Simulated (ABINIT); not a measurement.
# A GW chain in ABINIT: Li2O (Fm-3m), part 3 of 3

Aim: the G0W0 gap of Li2O (Fm-3m) on LDA, step by step.

ABINIT 10.8.3; LDA and many-body steps on it, plane waves. Known limits of the many-body steps: not at the basis limit; coarse k mesh.

So far. Step 4 (Empty states on the mesh, 4×4×4 mesh, 39 bands): On this mesh the gap is 4.840 eV. Step 5 (Screening, 4×4×4 mesh, 35 bands, screening to 130.6 eV): Local fields lower ε∞ by 8 %. On a Γ-centred mesh this coarse the value itself is usually too large, while a short band sum pulls it down.

### 6. Self-energy, 4×4×4 mesh, 35 bands, screening to 130.6 eV

The self-energy is evaluated for the states that the input lists, and the levels follow from it, in one-shot runs by the linearised quasiparticle equation.

This step: G0W0 on LDA, plane waves, norm-conserving pseudopotentials.

Contents of run.abi:

```
acell 3*1.0 Angstrom
rprim 
  0.000000000000 2.305000000000 2.305000000000
  2.305000000000 0.000000000000 2.305000000000
  2.305000000000 2.305000000000 0.000000000000
ntypat 2
znucl 3 8
natom 3
typat 1 1 2
xred 
  0.250000000000 0.250000000000 0.250000000000
  0.750000000000 0.750000000000 0.750000000000
  0.000000000000 0.000000000000 0.000000000000
pp_dirpath "pseudos"
pseudos "Li.upf, O.upf"
ecut 36
ngkpt 4 4 4
nshiftk 1
shiftk 0 0 0
kptopt 1
chksymbreak 0
istwfk *1
occopt 1
irdwfk 1
optdriver 4
nband 35
gwcalctyp 0
ecutsigx 36
symsigma 1
nkptgw 2
kptgw 
  0.0000000000 0.0000000000 0.0000000000
  0.5000000000 0.5000000000 0.0000000000
bdgw 
  4 10
  5 9
ecuteps 4.8
irdscr 1
ppmodel 1
indata_prefix "in"
outdata_prefix "out"
tmpdata_prefix "tmp"
```

Run with:

```
> OMP_NUM_THREADS=1 mpirun -n 4 abinit run.abi > log
```

Numbers of over 12 decimals in the logs are rounded to 6 here.

Output:

```text
.Version 10.8.3 of ABINIT. v10.8.2 released Aug 2026.

 Symmetries : space group Fm -3 m (#225); Bravais cF (face-center cubic)
[... echo of the input left out ...]
== DATASET  1 ==================================================================
-   mpi_nproc: 4, omp_nthreads: 1 (-1 if OMP is not activated)

--- !DatasetInfo
iteration_state: {dtset: 1, }
dimensions: {natom: 3, nkpt: 8, mband: 35, nsppol: 1, nspinor: 1, nspden: 1, mpw: 1724, }
cutoff_energies: {ecut:  36.0, pawecutdg:  -1.0, }
electrons: {nelect:   1.20000000E+01, charge:   0.00000000E+00, occopt:   1.00000000E+00, tsmear:   1.00000000E-02, }

 SIGMA: Calculation of the GW corrections

 Based on a program developped by R.W. Godby, V. Olevano, G. Onida, and L. Reining.
 Incorporated in ABINIT by V. Olevano, G.-M. Rignanese, and M. Torrent.
.Using double precision arithmetic ; gwpc =  8

[... cell and pseudopotentials left out ...]
--------------------------------------------------------------------------------

 ==== K-mesh for the wavefunctions ====
 Number of points in the irreducible wedge :     8
[... list of points left out ...]
 Together with 48 symmetry operations and time-reversal symmetry
 yields    64 points in the full Brillouin Zone.

 ==== Q-mesh for screening function ====
 Number of points in the irreducible wedge :     8
[... list of points left out ...]
 Together with 48 symmetry operations and time-reversal symmetry
 yields    64 points in the full Brillouin Zone.

 vcoul_init : cutoff-mode = AUXILIARY_FUNCTION
 q-points for optical limit:   1
     1)      0.000010    0.000020    0.000030
 setmesh: FFT mesh size selected  =    36x   36x   36
          total number of points  =        46656

 Number of electrons calculated from density =   12.0000; Expected =   12.0000
 average of density, n =  0.072601
 r_s =    1.4870
 omega_plasma =   25.9912 [eV]

 === KS Band Gaps ===
  >>>> For spin  1
   Minimum direct gap =   5.3066 [eV], located at k-point      :   0.0000  0.0000  0.0000
   Fundamental gap    =   4.8404 [eV], Top of valence bands at :   0.0000  0.0000  0.0000
                                       Bottom of conduction at :   0.5000  0.5000  0.0000
 SIGMA fundamental parameters:
 PLASMON POLE MODEL  1
 number of plane-waves for SigmaX                 1687
 number of plane-waves for SigmaC and W             65
 number of plane-waves for wavefunctions          1687
 number of bands                                    35
 number of independent spin polarizations            1
 number of spinorial components                      1
 number of k-points in IBZ                           8
 number of q-points in IBZ                           8
 number of symmetry operations                      48
 number of k-points in BZ                           64
 number of q-points in BZ                           64
 number of frequencies for dSigma/dE                 9
 frequency step for dSigma/dE [eV]                0.25
 number of omega for Sigma on real axis              0
 max omega for Sigma on real axis  [eV]           0.00
 zcut for avoiding poles [eV]                     0.10

 EPSILON^-1 parameters (SCR file):
 dimension of the eps^-1 matrix on file             65
 dimension of the eps^-1 matrix used                65
 number of plane-waves for wavefunctions          1687
 number of bands                                    35
 number of q-points in IBZ                           8
 number of frequencies                               2
 number of real frequencies                          1
 number of imag frequencies                          1

 matrix elements of self-energy operator (all in [eV])

 Perturbative Calculation

--- !SelfEnergy_ee
iteration_state: {dtset: 1, }
kpoint     : [   0.000,    0.000,    0.000, ]
spin       : 1
KS_gap     :    5.307
QP_gap     :    7.702
Delta_QP_KS:    2.395
data: !SigmaeeData |
     Band     E0 <VxcDFT>   SigX SigC(E0)      Z dSigC/dE  Sig(E)    E-E0       E
        4   0.575 -19.074 -24.686   4.236   0.792  -0.263 -20.163  -1.090  -0.514
        5   0.575 -19.074 -24.686   4.236   0.792  -0.263 -20.163  -1.090  -0.514
        6   0.575 -19.074 -24.686   4.236   0.792  -0.263 -20.163  -1.090  -0.514
        7   5.882 -10.964  -6.079  -3.344   0.848  -0.179  -9.658   1.306   7.188
        8  12.234  -9.780  -3.533  -3.797   0.858  -0.166  -7.678   2.102  14.336
        9  12.234  -9.780  -3.533  -3.797   0.858  -0.166  -7.678   2.102  14.336
       10  12.234  -9.780  -3.533  -3.797   0.858  -0.166  -7.678   2.102  14.336

--- !SelfEnergy_ee
iteration_state: {dtset: 1, }
kpoint     : [   0.500,    0.500,    0.000, ]
spin       : 1
KS_gap     :    6.272
QP_gap     :    8.891
Delta_QP_KS:    2.618
data: !SigmaeeData |
     Band     E0 <VxcDFT>   SigX SigC(E0)      Z dSigC/dE  Sig(E)    E-E0       E
        5  -0.856 -17.100 -22.866   4.139   0.790  -0.266 -18.385  -1.285  -2.141
        6  -0.856 -17.100 -22.866   4.139   0.790  -0.266 -18.385  -1.285  -2.141
        7   5.416  -8.711  -3.876  -3.284   0.859  -0.164  -7.378   1.333   6.749
        8  13.891 -12.976  -5.959  -4.220   0.814  -0.228 -10.699   2.277  16.168
        9  13.891 -12.976  -5.959  -4.220   0.814  -0.228 -10.699   2.277  16.168

== END DATASET(S) ==============================================================
================================================================================

 -outvars: echo values of variables after computation  --------
           etotal      0.0000000000E+00
            nband          35
             nkpt           8
          spgroup         225
 [... the other variables as echoed above ...]

 Calculation completed.
```

The job ended after 2.4 s (4 MPI ranks of Intel Xeon Platinum 8559C (Emerald Rapids), shared host; peak memory 0.13 GiB; 8.6 s of CPU time).

This step gave:

| Item | Value |
| --- | --- |
| G0W0 gap on the points computed | 7.263 eV |
| starting gap on the mesh | 4.840 eV |
| k of the valence top | 0, 0, 0 |
| k of the conduction bottom | 0.5, 0.5, 0 |
| Z at the valence top | 0.792 |
| Z at the conduction bottom | 0.859 |
| least direct G0W0 gap on the computed points | 7.702 eV |

The gap on the mesh goes from 4.84 eV to 7.26 eV, a correction of +2.42 eV.

Limits: finite bands, cutoff and mesh; coarse k mesh. v1 is the top filled band, c1 the lowest empty one. The levels before and after the correction (eV, zero at the valence-band top of each column):

|  | conduction bottom | valence top |
| --- | --- | --- |
| Kohn-Sham | 4.84 | 0.00 |
| G0W0 | 7.26 | 0.00 |

```csv
,level,energy (eV)
Kohn-Sham,Γ v3-v1,0.000
Kohn-Sham,Γ c1,5.306
Kohn-Sham,Γ c2-c4,11.659
Kohn-Sham,(0.5 0.5 0) v2-v1,-1.432
Kohn-Sham,(0.5 0.5 0) c1,4.840
Kohn-Sham,(0.5 0.5 0) c2-c3,13.316
G0W0,Γ v3-v1,0.000
G0W0,Γ c1,7.702
G0W0,Γ c2-c4,14.850
G0W0,(0.5 0.5 0) v2-v1,-1.627
G0W0,(0.5 0.5 0) c1,7.263
G0W0,(0.5 0.5 0) c2-c3,16.682
```

### 7. Where the time went

Times are wall times on 4 MPI ranks of Intel Xeon Platinum 8559C (Emerald Rapids), shared host, good to a factor of about two.

```csv
step,time,share,memory (GiB)
ground state,7.1 s,32 %,0.3
bands along the symmetry lines,4.3 s,19 %,0.28
empty states on the mesh,4.6 s,21 %,0.27
screening,3.8 s,17 %,0.42
self-energy,2.4 s,11 %,0.13
```

### 8. Results

- LDA gap: 4.84 eV, indirect
- G0W0 gap on the mesh: 7.26 eV
- GW settings: 4×4×4 mesh, 35 bands, screening to 130.6 eV, Godby-Needs plasmon pole
- known limits: not at the basis limit; coarse k mesh

In words: G0W0 moves the gap on the mesh from 4.84 eV to 7.26 eV (+2.42 eV), with Z of 0.79 and 0.86 at the edges. Local fields lower the RPA ε∞ on this mesh from 3.07 to 2.83; a Γ-centred mesh this coarse tends to raise both, most where the direct gap is narrow, while a short band sum lowers them. Only 2 of the mesh's irreducible points were corrected, so a valley elsewhere could overtake. The dearest step here is «ground state». Bands and cutoff are finite, so the gap is not at the basis limit. The miss can reach some tenths of an eV and take either sign; the mesh is an error of its own. In the G0W0 run levels were corrected at 2 k points alone, so a gap called «on the mesh» is the least over those, and an edge elsewhere would be missed. The 4×4×4 mesh is coarse for this cell, which bears on the long-range parts of exchange and screening.

[Paths, hosts, dates, memory and timing lines, banners, echoed tables and standing remarks are left out of the program output.]

[Logs are printed without paths, hosts, clocks, repeated set-up lines and the standing remarks that a program may print on its own settings, such as how far it seeks lower states.]

[Runs of the session that timed out or met a known fault of the program may be left out.]

[Hosts, paths, dates, database ids (printed as entryN), source tags and the programs' standing remarks are cut or masked in the printed files.]

[G0W0 gaps are taken among the corrected bands and points alone; a level outside them can change the order at an edge.]

[Where the unnamed code stands beside ABINIT at settings called matched, ABINIT's density can come from a denser mesh and the files from another edition; pairs whose starting gaps differed by over 0.03 eV were left out, so agreement reads better than it is.]
